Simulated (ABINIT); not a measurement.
# RbHO (P2_1/m): a self-consistent loop beyond G0W0, cycle by cycle, part 2 of 2

How far does self-consistency move the gap of RbHO (P2_1/m)?

ABINIT 10.8.3; LDA and many-body steps on it, plane waves. Known limits of the many-body steps: not at the basis limit; no spin-orbit coupling; coarse k mesh.

So far. Step 10 (evGW, cycle 1): Against G0W0 in ABINIT (2×2×2 mesh, 82 bands, screening to 106.1 eV, Godby-Needs plasmon pole), the gap moves by +1.012 eV. Step 13 (evGW, cycle 2): Against the cycle before, the gap moves by +0.087 eV.

## (16) evGW, cycle 3

This step: evGW on LDA, plane waves, norm-conserving pseudopotentials.

run.abi reads:

```
acell 3*1.0 Angstrom
rprim 
  4.172359117500 0.000000000000 0.000000000000
  0.000000000000 4.156202050000 0.000000000000
  -1.455681873500 0.000000000000 5.771725941300
ntypat 3
znucl 37 1 8
natom 6
typat 1 1 2 2 3 3
xred 
  0.173336760000 0.250000000000 0.288281310000
  0.826663240000 0.750000000000 0.711718690000
  0.477848900000 0.250000000000 0.922349690000
  0.522151100000 0.750000000000 0.077650310000
  0.329041530000 0.250000000000 0.769892590000
  0.670958470000 0.750000000000 0.230107410000
pp_dirpath "pseudos"
pseudos "Rb.upf, H.upf, O.upf"
ecut 36
ngkpt 2 2 2
nshiftk 1
shiftk 0 0 0
kptopt 1
chksymbreak 0
istwfk *1
occopt 1
irdwfk 1
optdriver 4
nband 82
gwcalctyp 10
ecutsigx 36
symsigma 1
nkptgw 8
kptgw 
  0.0000000000 0.0000000000 0.0000000000
  0.5000000000 0.0000000000 0.0000000000
  0.0000000000 0.5000000000 0.0000000000
  0.5000000000 0.5000000000 0.0000000000
  0.0000000000 0.0000000000 0.5000000000
  0.5000000000 0.0000000000 0.5000000000
  0.0000000000 0.5000000000 0.5000000000
  0.5000000000 0.5000000000 0.5000000000
bdgw 
  5 22
  5 22
  5 22
  5 22
  5 22
  5 22
  5 22
  5 22
ecuteps 3.9
irdscr 1
ppmodel 1
irdqps 1
indata_prefix "in"
outdata_prefix "out"
tmpdata_prefix "tmp"
```

On the command line:

```
> OMP_NUM_THREADS=1 mpirun -n 4 abinit run.abi > log
```

The job ended after 89 s (4 MPI ranks of Arm Neoverse V1, shared host; peak memory 1.8 GiB; 5.9 min of CPU time).

Numbers from this step:

```
quasiparticle gap on the mesh                         : 6.602 eV
gap of the density functional on the mesh             : 3.002 eV
k of the valence top                                  : 0, 0, 0.5
k of the conduction bottom                            : 0, 0, 0
least direct quasiparticle gap on the computed points : 6.675 eV
```

Against the cycle before, the gap moves by +0.011 eV.

## (17) Screening, 2×2×2 mesh, 82 bands, screening to 106.1 eV

This step: RPA screening on LDA, plane waves, norm-conserving pseudopotentials.

run.abi reads:

```
acell 3*1.0 Angstrom
rprim 
  4.172359117500 0.000000000000 0.000000000000
  0.000000000000 4.156202050000 0.000000000000
  -1.455681873500 0.000000000000 5.771725941300
ntypat 3
znucl 37 1 8
natom 6
typat 1 1 2 2 3 3
xred 
  0.173336760000 0.250000000000 0.288281310000
  0.826663240000 0.750000000000 0.711718690000
  0.477848900000 0.250000000000 0.922349690000
  0.522151100000 0.750000000000 0.077650310000
  0.329041530000 0.250000000000 0.769892590000
  0.670958470000 0.750000000000 0.230107410000
pp_dirpath "pseudos"
pseudos "Rb.upf, H.upf, O.upf"
ecut 36
ngkpt 2 2 2
nshiftk 1
shiftk 0 0 0
kptopt 1
chksymbreak 0
istwfk *1
occopt 1
irdwfk 1
optdriver 3
nband 82
ecuteps 3.9
inclvkb 2
awtr 1
symchi 1
gwcalctyp 10
mbpt_sciss 3.988 eV
nqptdm 1
qptdm 
  0 0 0
indata_prefix "in"
outdata_prefix "out"
tmpdata_prefix "tmp"
```

Wall time 14 s (4 MPI ranks); peak memory 1 GiB; 55 s of CPU time.

Numbers from this step:

```yaml
eps_infinity_with_local_fields_on_this_mesh_along_the_program_s_q_direction: 2.106
the_same_without_local_fields: 2.327
plasma_frequency: 21.00 eV
plane_waves_in_the_screening_matrix: 255
```

This screening uses the functional's bands under a rigid shift, the mean opening of the cycle before.

## (18) Screening, 2×2×2 mesh, 82 bands, screening to 106.1 eV

This step: RPA screening on LDA from quasiparticle energies, plane waves, norm-conserving pseudopotentials.

Changes to run.abi since step 17:

```diff
@@ -33,7 +33,13 @@
 symchi 1
+irdqps 1
 gwcalctyp 10
-mbpt_sciss 3.988 eV
-nqptdm 1
+nqptdm 7
 qptdm 
-  0 0 0
+  0.5000000000 0.0000000000 0.0000000000
+  0.0000000000 0.5000000000 0.0000000000
+  0.5000000000 0.5000000000 0.0000000000
+  0.0000000000 0.0000000000 0.5000000000
+  0.5000000000 0.0000000000 0.5000000000
+  0.0000000000 0.5000000000 0.5000000000
+  0.5000000000 0.5000000000 0.5000000000
 indata_prefix "in"
```

mrgscr.stdin reads:

```
2
merged
q0_SCR
out_SCR
1
```

On the command line:

```
> OMP_NUM_THREADS=1 mpirun -n 4 abinit run.abi > log; mrgscr < mrgscr.stdin
```

Elapsed: 11 s, on 4 MPI ranks; peak memory 0.89 GiB; 43 s of CPU time.

Numbers from this step:

```yaml
plasma_frequency: 21.00 eV
plane_waves_in_the_screening_matrix: 255
```

This screening reads the quasiparticle levels of the cycle before.

## (19) evGW, cycle 4

This step: evGW on LDA, plane waves, norm-conserving pseudopotentials.

Changes to run.abi since step 18:

```diff
@@ -27,12 +27,10 @@
 irdwfk 1
-optdriver 3
+optdriver 4
 nband 82
-ecuteps 3.9
-inclvkb 2
-awtr 1
-symchi 1
-irdqps 1
 gwcalctyp 10
-nqptdm 7
-qptdm 
+ecutsigx 36
+symsigma 1
+nkptgw 8
+kptgw 
+  0.0000000000 0.0000000000 0.0000000000
   0.5000000000 0.0000000000 0.0000000000
@@ -44,2 +42,15 @@
   0.5000000000 0.5000000000 0.5000000000
+bdgw 
+  5 22
+  5 22
+  5 22
+  5 22
+  5 22
+  5 22
+  5 22
+  5 22
+ecuteps 3.9
+irdscr 1
+ppmodel 1
+irdqps 1
 indata_prefix "in"
```

On the command line:

```
> OMP_NUM_THREADS=1 mpirun -n 4 abinit run.abi > log
```

The job ended after 88 s (4 MPI ranks; peak memory 1.8 GiB; 5.8 min of CPU time).

This step gave:

* quasiparticle gap on the mesh: 6.603 eV
* gap of the density functional on the mesh: 3.002 eV
* k of the valence top: 0, 0, 0.5
* k of the conduction bottom: 0, 0, 0
* least direct quasiparticle gap on the computed points: 6.676 eV

Against the cycle before, the gap moves by +0.001 eV.

## (20) The runs together

Times are wall times on 4 MPI ranks of Arm Neoverse V1, shared host, good to a factor of about two. A run's time includes the screening step that it read.

| run | mesh | bands | screening cutoff (eV) | DFT gap (eV) | gap on the mesh (eV) | direct (eV) | ε∞ used | time |
| --- | --- | --- | --- | --- | --- | --- | --- | --- |
| G0W0 | 2×2×2 | 82 | 106.1 | 3.002 | 5.492 | 5.561 | 2.53 | 30 s |
| evGW0, cycle 1 | 2×2×2 | 82 | 106.1 | 3.002 | 5.960 | 6.032 | 2.53 | 1.8 min |
| evGW0, cycle 2 | 2×2×2 | 82 | 106.1 | 3.002 | 5.850 | 5.919 | 2.53 | 1.8 min |
| evGW0, cycle 3 | 2×2×2 | 82 | 106.1 | 3.002 | 5.849 | 5.919 | 2.53 | 1.8 min |
| evGW, cycle 1 | 2×2×2 | 82 | 106.1 | 3.002 | 6.504 | 6.577 | 2.16 | 1.9 min |
| evGW, cycle 2 | 2×2×2 | 82 | 106.1 | 3.002 | 6.591 | 6.665 | 2.11 | 1.9 min |
| evGW, cycle 3 | 2×2×2 | 82 | 106.1 | 3.002 | 6.602 | 6.675 | 2.11 | 1.9 min |
| evGW, cycle 4 | 2×2×2 | 82 | 106.1 | 3.002 | 6.603 | 6.676 | 2.11 | 1.9 min |

## (21) Outcome

| Property | Result |
| --- | --- |
| G0W0 | 5.492 eV |
| evGW0, cycle 1 | 5.960 eV |
| evGW0, cycle 2 | 5.850 eV |
| evGW0, cycle 3 | 5.849 eV |
| evGW, cycle 1 | 6.504 eV |
| evGW, cycle 2 | 6.591 eV |
| evGW, cycle 3 | 6.602 eV |
| evGW, cycle 4 | 6.603 eV |
| known limits | not at the basis limit; no spin-orbit coupling; coarse k mesh |

**Reading.** Only the bands that the input lists are updated; the others, empty or deep, keep the functional's energies or take a rigid shift. The evGW loop starts from the last levels of evGW0, so its cycles and time come on top of those. evGW0 ends at 5.85 eV, +0.36 eV from G0W0, after 3 cycles that took 4.4 min beside the first screening; the last moved the gap by 0.001 eV. evGW ends at 6.60 eV, +1.11 eV from G0W0, after 4 cycles that took 7.5 min beside the first screening; the last moved the gap by 0.001 eV. The first cycle of evGW0 takes the full correction, without the factor Z, so it overshoots the one-shot value. Bands and cutoff are finite, so the gap is not at the basis limit. The miss can reach some tenths of an eV and take either sign; the mesh is an error of its own. The 2×2×2 mesh is coarse for this cell, which bears on the long-range parts of exchange and screening. In the updated screening the q = 0 part is built from Kohn-Sham bands under a rigid shift, the other q from the quasiparticle levels. The many-body steps are scalar-relativistic: spin-orbit coupling is not in them.

[Paths, hosts, dates, memory and timing lines, banners, echoed tables and standing remarks are left out of the program output.]

[Logs are printed without paths, hosts, clocks, repeated set-up lines and the standing remarks that a program may print on its own settings, such as how far it seeks lower states.]

[Runs of the session that timed out or met a known fault of the program may be left out.]

[Hosts, paths, dates, database ids (printed as entryN), source tags and the programs' standing remarks are cut or masked in the printed files.]

[G0W0 gaps are taken among the corrected bands and points alone; a level outside them can change the order at an edge.]

[Where the unnamed code stands beside ABINIT at settings called matched, ABINIT's density can come from a denser mesh and the files from another edition; pairs whose starting gaps differed by over 0.03 eV were left out, so agreement reads better than it is.]
